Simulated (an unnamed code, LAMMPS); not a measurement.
# A ladder of settings on ionic liquid MMIM+ FSI- with water at 350 K (131 atoms)

Aim: see how far forces, energy, pressure and gap of ionic liquid MMIM+ FSI- with water at 350 K (131 atoms) move when the settings change, and what each change costs. A setting counts as converged where the r.m.s. difference of forces stays under 1 % of the r.m.s. force.

Calculated with the unnamed code; Kohn-Sham DFT, PBE+D4, PAW (set soft_2), plane waves.

### Step 1. Starting point

The cell holds 131 atoms: 25 C, 15 N, 49 H, 10 S, 22 O and 10 F. Its edges and angles: a = 11.686 Å, b = 11.686 Å, c = 11.686 Å, α = 90.0°, β = 90.0°, γ = 90.0°. 5 MMIM+, 5 FSI-, 2 H2O placed at random, at 1.48 g/cm³; overlaps pushed apart, then 10 ps at 700 K with MMFF94 bonds, angles, torsions, charges and radii (Halgren, J. Comput. Chem. 17, 490 (1996)) in harmonic and 12-6 forms; SPC/E water (Berendsen, Grigera and Straatsma, J. Phys. Chem. 91, 6269 (1987)); charges of ions scaled by 0.8. Snapshot after 30 ps at 350 K and fixed volume.

What the set-up can't give: The network of contacts between molecules at the start is that of the classical potential that made the cell, and needn't be the one that DFT or experiment would give. The density was typed from a rule of thumb and may lie off the real one at this temperature. Only the Γ point is sampled, in a cell whose shortest periodic width is 12 Å.

### Step 2. The classical run that made the cell

A classical potential supplies the starting structure, since it reaches far longer times than DFT.

This step: classical MD, MMFF94 bonds, angles, torsions, charges and radii (Halgren, J. Comput. Chem. 17, 490 (1996)) in harmonic and 12-6 forms; SPC/E water (Berendsen, Grigera and Straatsma, J. Phys. Chem. 91, 6269 (1987)); charges of ions scaled by 0.8 (LAMMPS 22 Jul 2025 - Update 4).

in.lmp reads:

```
# ionic liquid MMIM+ FSI- with water
units real
atom_style full
boundary p p p
bond_style harmonic
angle_style harmonic
dihedral_style opls
improper_style harmonic
special_bonds lj 0 0 0.5 coul 0 0 0.75
read_data data.lmp
neigh_modify delay 0 every 1 check yes one 4000
comm_modify cutoff 12.0
timestep 0.5
thermo_style custom step time temp pe press density
thermo_modify norm yes
# push overlapping molecules apart
pair_style soft 2.6
pair_coeff * * 0.0
variable a equal ramp(1,60)
fix ad all adapt 1 pair soft a * * v_a
velocity all create 700 877430 mom yes dist gaussian
fix lim all nve/limit 0.03
fix lan all langevin 700 700 50 877431 zero yes
thermo 1000
run 3000 post no
unfix ad
pair_style lj/cut/coul/long 9.0
pair_modify mix arithmetic tail yes
pair_coeff 1 1 0.0678 3.3680   # C
pair_coeff 2 2 0.0721 3.1460   # N
pair_coeff 3 3 0.0678 3.5860   # C
pair_coeff 4 4 0.0678 3.3270   # C
pair_coeff 5 5 0.0216 2.5400   # H
pair_coeff 6 6 0.0721 3.5530   # N
# [... 24 lines left out ...]
compute msd all msd com yes
thermo 7500
fix md all nvt temp 350 350 100
run 30000 post no
print "== T350: mean square displacement over the hold $(c_msd[4]:%.2f) A^2"
unfix md
uncompute msd
write_dump all custom T350.dump id type xs ys zs modify sort id
```

Started as:

```console
> lmp -in in.lmp -log none -nocite
```

Numbers of over 12 decimals in the logs are rounded to 6 here.

Output:

```text
LAMMPS (22 Jul 2025 - Update 4)
Reading data file ...
  orthogonal box = (0 0 0) to (11.68592 11.68592 11.68592)
  131 atoms
  orthogonal box = (0 0 0) to (11.68592 11.68592 11.68592)
  124 bonds
  202 angles
  130 dihedrals
  25 impropers
   Step          Time           Temp          PotEng         Press         Density
         0   0              700            0.64042932    -2799.6485      1.4800007
      1000   500            586.811        2.4504069      9926.0292      1.4800007
      2000   1000           625.21417      2.1222261      13520.656      1.4800007
      3000   1500           581.61673      2.1442946      30618.384      1.4800007
PPPM initialization ...
  G vector (1/distance) = 0.30930883
  grid = 8 8 8
  estimated relative force accuracy = 1.9547629e-05
   Step          Time           Temp          PotEng         Press         Density
      3000   1500           581.61673     -0.30695671     31170.998      1.4800007
      3100   1550           581.61673     -3.0145675      6098.8063      1.4800007
      3200   1600           581.61673     -3.2651636      3566.1195      1.4800007
      3300   1650           581.61673     -3.3319931      3759.7971      1.4800007
[... 2 lines left out ...]
  Energy initial, next-to-last, final =
    -0.306956713780084  -3.33160931810426   -3.3319931260946
  Force two-norm initial, final = 599.25475 11.892228
  Iterations, force evaluations = 300 600
   Step          Time           Temp          PotEng         Press         Density
         0   0              700           -3.3319931      5073.8478      1.4800007
      1000   500            563.57426     -1.6963882      9743.9911      1.4800007
      2000   1000           639.81363     -1.269358       19466.486      1.4800007
   Step          Time           Temp          PotEng         Press         Density
      2000   1000           649.81072     -1.2933155      20592.55       1.4800007
[... 5 lines left out ...]
   Step          Time           Temp          PotEng         Press         Density
[... 4 lines left out ...]
   Step          Time           Temp          PotEng         Press         Density
[... 2 lines left out ...]
     30000   29000          373.64756     -2.4175572      4188.5806      1.4800007
     37500   36500          318.789       -2.3495269      7829.3512      1.4800007
     45000   44000          308.71701     -2.4627868     -4017.9243      1.4800007
     47000   46000          362.45983     -2.3548686     -2172.4132      1.4800007
== T350: mean square displacement over the hold 10.79 A^2
```

The input also reads data.lmp (atoms, bonds and types; not printed here).

### Step 3. Plane-wave single point

The first run fixes the reference, at a cutoff of 420 eV.

input.yaml reads:

```yaml
crystal:
  lattice:
    - [11.68592, 0.0, 0.0]
    - [0.0, 11.68592, 0.0]
    - [0.0, 0.0, 11.68592]
  atoms:
    - { symbol: C, position: [0.6391, 0.83964, 0.9256] }
    - { symbol: "N", position: [0.62515, 0.84628, 0.04818] }
    - { symbol: C, position: [0.7067, 0.82028, 0.12818] }
    - { symbol: C, position: [0.6564, 0.84849, 0.23263] }
    - { symbol: "N", position: [0.54741, 0.89126, 0.20718] }
    - { symbol: C, position: [0.4587, 0.90903, 0.28766] }
    - { symbol: C, position: [0.52917, 0.88686, 0.09742] }
    - { symbol: H, position: [0.6193, 0.9164, 0.88281] }
    - { symbol: H, position: [0.58808, 0.7688, 0.89967] }
    - { symbol: H, position: [0.72781, 0.80978, 0.91237] }
    - { symbol: H, position: [0.78739, 0.78468, 0.10077] }
    - { symbol: H, position: [0.67994, 0.82408, 0.31856] }
    - { symbol: H, position: [0.40781, 0.8351, 0.30807] }
    - { symbol: H, position: [0.39235, 0.96024, 0.2425] }
    - { symbol: H, position: [0.4936, 0.9506, 0.36706] }
    - { symbol: H, position: [0.44507, 0.89489, 0.06247] }
    - { symbol: C, position: [0.99086, 0.1992, 0.85777] }
    - { symbol: "N", position: [0.00214, 0.07867, 0.88583] }
    - { symbol: C, position: [0.95317, 0.98523, 0.8326] }
    - { symbol: C, position: [0.97182, 0.89394, 0.90097] }
    - { symbol: "N", position: [0.03472, 0.93544, 0.99779] }
    - { symbol: C, position: [0.09888, 0.88014, 0.08291] }
    - { symbol: C, position: [0.04003, 0.04823, 0.98624] }
    - { symbol: H, position: [0.07767, 0.2357, 0.82585] }
    - { symbol: H, position: [0.97263, 0.24831, 0.93654] }
    - { symbol: H, position: [0.92727, 0.22003, 0.78716] }
    - { symbol: H, position: [0.9058, 0.99572, 0.75714] }
    - { symbol: H, position: [0.94156, 0.80928, 0.89822] }
    - { symbol: H, position: [0.13437, 0.79615, 0.04465] }
    - { symbol: H, position: [0.04531, 0.86248, 0.15466] }
    - { symbol: H, position: [0.16404, 0.94065, 0.11288] }
    - { symbol: H, position: [0.07502, 0.10447, 0.05403] }
    [... 93 atom lines left out ...]
    - { symbol: O, position: [0.15323, 0.2336, 0.20552] }
    - { symbol: H, position: [0.22904, 0.19605, 0.19264] }
    - { symbol: H, position: [0.15297, 0.31076, 0.16853] }
    - { symbol: O, position: [0.6535, 0.51652, 0.33888] }
    - { symbol: H, position: [0.59062, 0.4624, 0.31793] }
    - { symbol: H, position: [0.70341, 0.53002, 0.27068] }
kpoints:
  mp_grid: { grid: [1, 1, 1] }
hamiltonian:
  xc: pbe
  dispersion: d4
scf:
  occupations: { method: fixed }
output:
  forces: true
  stress: true
  populations: true
  dos:
    method: { smearing: { sigma: 0.08 } }
    de: 0.1
    projected: { site_lists: { C: [C], F: [F], H: [H], "N": ["N"], O: [O] } }
  eigenvalues: true
  write_density: true
  write_potential: true
  volumetric_format: npy
```

Started as:

```console
> dft run input.yaml --threads 8 --pin off --max-ram 15872MiB --backend cpu --events-out ev --progress --plain --runs-dir out
```

Output:

```text
Engine: dft, x86_64-unknown-linux-gnu
Pseudopotentials: kind: paw
Pseudopotential: C, paw, valence charge 4, recommended cutoff 420 eV (normal), C.paw
Pseudopotential: N, paw, valence charge 5, recommended cutoff 420 eV (normal), N.paw
Pseudopotential: H, paw, valence charge 1, recommended cutoff 420 eV (normal), H.paw
Pseudopotential: S, paw, valence charge 6, recommended cutoff 420 eV (normal), S.paw
Pseudopotential: O, paw, valence charge 6, recommended cutoff 420 eV (normal), O.paw
Pseudopotential: F, paw, valence charge 7, recommended cutoff 420 eV (normal), F.paw
Functional definition: PBE
  parameter kappa = 0.804
  parameter beta = 0.066725
  exchange = pbe_x(kappa = kappa, mu = beta*pi^2/3)
  correlation = pbe_c(beta = beta)
Crystal: 131 atoms, lattice volume = 1595.838 Å³
Basis set: ecut = 420 eV, 31343 PW (Γ), exchange–correlation on 160×160×160 points (8 copies of the dense FFT grid, shifted against one another)
Bands: 374, of which v1, the nominal top of the filled ones, is band 243 counted from 1 (242 counted from 0)
Symmetry: 1 space group operations
Space group: P1 (ITA 1), of the structure as read, at distance tolerance 1.2e-4 Å
k-points: 1
Non-local potential: C, projectors of the file, l = 0: 2, l = 1: 2, l = 2: 1
Non-local potential: N, projectors of the file, l = 0: 2, l = 1: 2, l = 2: 1
Non-local potential: H, projectors of the file, l = 0: 2, l = 1: 1
Non-local potential: S, projectors of the file, l = 0: 2, l = 1: 2, l = 2: 2
Non-local potential: O, projectors of the file, l = 0: 2, l = 1: 2, l = 2: 1
Non-local potential: F, projectors of the file, l = 0: 2, l = 1: 2, l = 2: 1
PAW form: soft (Blöchl's): semilocal exchange-correlation on the pseudo side does not see the compensation charge
PAW one-centre angular grid: C, 110 points (default); XC on 64 Gauss nodes
PAW one-centre angular grid: N, 110 points (default); XC on 64 Gauss nodes
PAW one-centre angular grid: H, 110 points (default); XC on 64 Gauss nodes
PAW one-centre angular grid: S, 110 points (default); XC on 64 Gauss nodes
PAW one-centre angular grid: O, 110 points (default); XC on 64 Gauss nodes
PAW one-centre angular grid: F, 110 points (default); XC on 64 Gauss nodes
Initial density: superposition of atomic densities (neutral atoms: chi_scale 0, normalization atom), corrected by the library's trained network
Initial wavefunctions: pseudopotential atomic-orbital guess
Functional: x = pbe(κ = 0.804, μ = 0.219515), c = pbe(β = 0.066725)
SCF iter   1: F=—  HF=-42385.029205 eV  |F-HF|=—  |Δ(HF+E_count)|=         —  Δρ=6.05e-3  dr2=7.58e-1  ethr=1.77e-3  ⟨swp⟩=4.0  Hψ=1432  notcnv=0  defer=126
preconditioner: auto → Resta (q_TF=auto, 2.238 Å⁻¹)  ε∞=2.6  [insulator: Δε(μ)=3.695 eV  Ē_g=15.888 eV  n_scr=304 (ndim 8)  ℏωp=20.1 eV  f_vac=0.269  ε∞_Penn≈2.6]
SCF iter   2: F=—  HF=-42384.794188 eV  |F-HF|=—  |Δ(HF+E_count)|=   2.35e-1  Δρ=2.99e-3  dr2=1.73e-1  ethr=1.56e-4  ⟨swp⟩=2.0  Hψ=630  notcnv=0  defer=129
SCF iter   3: F=—  HF=-42384.788430 eV  |F-HF|=—  |Δ(HF+E_count)|=   5.76e-3  Δρ=1.52e-3  dr2=4.75e-2  ethr=3.55e-5  ⟨swp⟩=2.0  Hψ=476  notcnv=0  defer=129
SCF iter   4: F=—  HF=-42384.779032 eV  |F-HF|=—  |Δ(HF+E_count)|=   9.40e-3  Δρ=5.58e-4  dr2=6.15e-3  ethr=9.77e-6  ⟨swp⟩=2.0  Hψ=477  notcnv=0  defer=129
SCF iter   5: F=—  HF=-42384.778351 eV  |F-HF|=—  |Δ(HF+E_count)|=   6.81e-4  Δρ=3.55e-4  dr2=1.93e-3  ethr=1.26e-6  ⟨swp⟩=2.0  Hψ=661  notcnv=0  defer=129
SCF iter   6: F=—  HF=-42384.778049 eV  |F-HF|=—  |Δ(HF+E_count)|=   3.02e-4  Δρ=1.04e-4  dr2=1.73e-4  ethr=3.98e-7  ⟨swp⟩=2.0  Hψ=476  notcnv=0  defer=128
SCF iter   7: F=—  HF=-42384.778032 eV  |F-HF|=—  |Δ(HF+E_count)|=   1.77e-5  Δρ=4.38e-5  dr2=3.22e-5  ethr=3.56e-8  ⟨swp⟩=2.0  Hψ=476  notcnv=0  defer=127
SCF iter   8: F=—  HF=-42384.778150 eV  |F-HF|=—  |Δ(HF+E_count)|=   1.18e-4  Δρ=1.72e-5  dr2=4.52e-6  ethr=6.62e-9  ⟨swp⟩=2.0  Hψ=489  notcnv=0  defer=126
SCF iter   9: F=—  HF=-42384.778150 eV  |F-HF|=—  |Δ(HF+E_count)|=   3.84e-7  Δρ=6.89e-6  dr2=7.71e-7  ethr=9.31e-10  ⟨swp⟩=2.0  Hψ=487  notcnv=0  defer=126
SCF iter  10: F=—  HF=-42384.778150 eV  |F-HF|=—  |Δ(HF+E_count)|=   1.62e-7  Δρ=3.20e-6  dr2=1.78e-7  ethr=1.59e-10  ⟨swp⟩=2.0  Hψ=487  notcnv=0  defer=126
SCF iter  11: F=-42384.778150 eV  HF=-42384.778150 eV  |F-HF|=5.75e-9  |Δ(HF+E_count)|=   2.60e-9  Δρ=1.10e-6  dr2=2.01e-8  ethr=2.06e-11  ⟨swp⟩=20.0  Hψ=3449  notcnv=0
SCF 1 converged in 11 iterations: F = -42384.778150 eV  dr2 = 2.01e-8
  greatest PAW one-centre occupation: 0.937 electrons in one spin orbital (limit 2), on the F atom at site 97 (counted from 0), in its partial waves of l = 0
WARN: The input density's exchange-correlation potential varies sharply where the density is thin. Do not read a vacuum level from v_tot or v_xc, or from such a field of the output density. On a cell that repeats whose density bears no net charge and no dipole along the vacuum's axis use v_es (v_loc + v_h of the components); [...]
SCF converged after 11 iterations
Free energy (F): -42384.778150 eV
Harris-Foulkes:  -42384.778150 eV  (|F-HF|=5.75e-9)
Internal energy: -42384.778150 eV  (E = F + TS)
E sigma→0 (E₀):  -42384.778150 eV
Fermi energy:    0.681768 eV
--- Per-component energies (eV) ---
  E_band       = -4086.543885
  E_kinetic    = 12050.357047
  E_local      = -42852.941645  (includes V_loc(G=0)·N_el)
  E_nonlocal   = 3508.593284
  E_hartree    = 16188.397409
  E_xc         = -5924.846022
  E_vxc        = -7156.420038  (∫ρ·V_xc dr)
  E_paw        = -15925.463233  (= ΣΔE_a)
  E_vpaw       = -2012.935741  (= ΣTr[D̂ρ^β])
  E_aug_tail   = 0.009600  (compensation charges beyond the density's cutoff)
  E_ewald      = -9420.318662
  E_disp       = -8.565929  (pairwise vdW)
  E_smearing   = -0.000000  (= −TS)
  E_closure    = 0.000000  (closes the sum)
  Σ components = -42384.778150   (vs F -42384.778150, Δ=0.00e0)
--- Forces (eV/Å), atoms counted from 1 ---
  atom   1  C      1.46136028    -1.83198616     0.87324060
  atom   2  N     -0.49707119     0.95513446    -0.60587537
  atom   3  C     -1.44963110     0.84760412     0.93991471
  atom   4  C      0.11923870    -0.55417546    -1.01752661
  atom   5  N      1.64148944    -1.49530286     1.66830892
  atom   6  C     -1.16511765     1.73208106     0.86745517
  atom   7  C      1.09131565    -0.44589467    -0.92276995
  atom   8  H     -0.15394633     1.20410119    -0.54844183
  atom   9  H     -0.78984616    -0.65127119    -0.85081039
  atom  10  H     -0.30693371     0.49081897    -0.34343482
  atom  11  H      0.16345967    -0.04423966     0.23890249
  atom  12  H      0.02496979     0.40774459     0.13871113
  atom  13  H      0.36052360    -1.09099308     0.29750428
  atom  14  H      0.60145263     0.39430343     0.61221383
[...]
atom 130  H      1.19922779     0.76079945    -0.22412404
  atom 131  H     -1.38343730    -0.52442524     0.77778355
  max |Σ_I F_I| component: 8.70e-5 eV/Å
--- Stress (GPa, compression-positive) ---
        0.883521       0.025803       0.236194
        0.025803       1.819539      -1.446221
        0.236194      -1.446221       2.140483
  P = ⅓ Tr σ = 1.6145 GPa (16.145 kbar)
--- Band table (eV) ---
  k-point 0: bands = ["-26.2612", "-25.8291", "-25.7257", "-25.6570", [... 358 levels ...], "10.7220", "10.7696", "10.8148", "10.8804", "10.8931", "10.9276", "10.9402", "10.9836", "11.0197", "11.0357", "11.1191", "11.1566"]
--- Löwdin populations: 131 sites ---
  site symbol       q [e]
     0      C      4.3513
     1      N      4.9257
     2      C      4.0560
[...]
130      H      0.6237
  spilling = 0.017991 (of n_electrons = 486.000000)
```

Wall time 18 s (8 threads of Intel Xeon Platinum 8259CL at 2.50GHz (Skylake/Cascade Lake), shared host); peak memory 2.1 GiB.

The program notes that the exchange-correlation potential is rough where the density is thin.

Numbers from this run:

| Property | Result |
| --- | --- |
| free energy | -42384.7782 eV |
| free energy per atom | -323.5479 eV/atom |
| SCF cycles | 11 |
| pressure | 1.615 GPa |
| r.m.s. force component | 1.095 eV/Å |
| longest force | 5.754 eV/Å |
| Fermi energy | 0.6818 eV |
| gap (highest filled to lowest empty level) | 3.106 eV |
| spilling of the projection | 0.01799 |

The r.m.s. force component of 1.1 eV/Å and the pressure of 1.6 GPa set the scale for the differences below.

### Step 4. Dispersion D3(BJ)+ATM

One dispersion term is swapped for another; the reference holds D4. Such a term doesn't depend on the density, so the levels stay.

This step: Kohn-Sham DFT, PBE+D3(BJ) with three-body term, PAW (set soft_2), plane waves (unnamed code).

input.yaml, the sections that differ from step 3:

```yaml
hamiltonian:
  xc: pbe
  dispersion: d3bjatm
output:
  forces: true
  stress: true
  populations: true
  dos:
    method: { smearing: { sigma: 0.15 } }
    de: 0.1
    projected: { site_lists: { C: [C], F: [F], H: [H], "N": ["N"], O: [O] } }
  eigenvalues: true
# crystal, kpoints, scf: as in step 3
```

Output:

```text
[...]
Crystal: 131 atoms, lattice volume = 1595.838 Å³
Basis set: ecut = 420 eV, 31343 PW (Γ), exchange–correlation on 160×160×160 points (8 copies of the dense FFT grid, shifted against one another)
Bands: 374, of which v1, the nominal top of the filled ones, is band 243 counted from 1 (242 counted from 0)
Symmetry: 1 space group operations
[...]
k-points: 1
[...]
SCF iter   1: F=—  HF=-42384.391168 eV  |F-HF|=—  |Δ(HF+E_count)|=         —  Δρ=6.05e-3  dr2=7.58e-1  ethr=1.77e-3  ⟨swp⟩=4.0  Hψ=1432  notcnv=0  defer=126
[...]
SCF iter  10: F=—  HF=-42384.140112 eV  |F-HF|=—  |Δ(HF+E_count)|=   1.62e-7  Δρ=3.20e-6  dr2=1.78e-7  ethr=1.59e-10  ⟨swp⟩=2.0  Hψ=487  notcnv=0  defer=126
SCF iter  11: F=-42384.140112 eV  HF=-42384.140112 eV  |F-HF|=5.76e-9  |Δ(HF+E_count)|=   2.65e-9  Δρ=1.10e-6  dr2=2.01e-8  ethr=2.06e-11  ⟨swp⟩=15.0  Hψ=2520  notcnv=0
SCF 1 converged in 11 iterations: F = -42384.140112 eV  dr2 = 2.01e-8
[...]
SCF converged after 11 iterations
Free energy (F): -42384.140112 eV
[...]
Internal energy: -42384.140112 eV  (E = F + TS)
E sigma→0 (E₀):  -42384.140112 eV
Fermi energy:    0.681768 eV
[...]
Σ components = -42384.140112   (vs F -42384.140112, Δ=0.00e0)
--- Forces (eV/Å), atoms counted from 1 ---
  atom   1  C      1.46685181    -1.83354651     0.85263097
  atom   2  N     -0.50142371     0.95548025    -0.63424072
  atom   3  C     -1.37043462     0.81853373     0.94968207
  atom   4  C      0.18907702    -0.57103376    -0.93159248
[...]
atom 131  H     -1.37277147    -0.52585862     0.77218512
  max |Σ_I F_I| component: 9.24e-5 eV/Å
--- Stress (GPa, compression-positive) ---
        1.023845       0.042564       0.222738
        0.042565       1.975659      -1.446722
        0.222738      -1.446722       2.326644
  P = ⅓ Tr σ = 1.7754 GPa (17.754 kbar)
--- Band table (eV) ---
[...]
--- Löwdin populations: 131 sites ---
  site symbol       q [e]
     0      C      4.3513
     1      N      4.9257
     2      C      4.0560
[...]
130      H      0.6237
  spilling = 0.017991 (of n_electrons = 486.000000)
```

It took 12 s on 8 threads; peak memory 2.1 GiB; 88 s of CPU time.

Forces differ from the reference by 22 meV/Å r.m.s., 2.0 % of their size; the pressure by +0.16 GPa.

(Part 1 of 4 ends here.)

[Logs are printed without paths, hosts, clocks, repeated set-up lines and the standing remarks that a program may print on its own settings, such as how far it seeks lower states.]

[Hosts, paths, dates, database ids (printed as entryN), source tags and the programs' standing remarks are cut or masked in the printed files.]

[The MMFF94 radii named for the starting cell were scaled by 0.96; in molecules described by MMFF94, hydrogen bound to N, O or S took a small fixed 12-6 site in their place.]
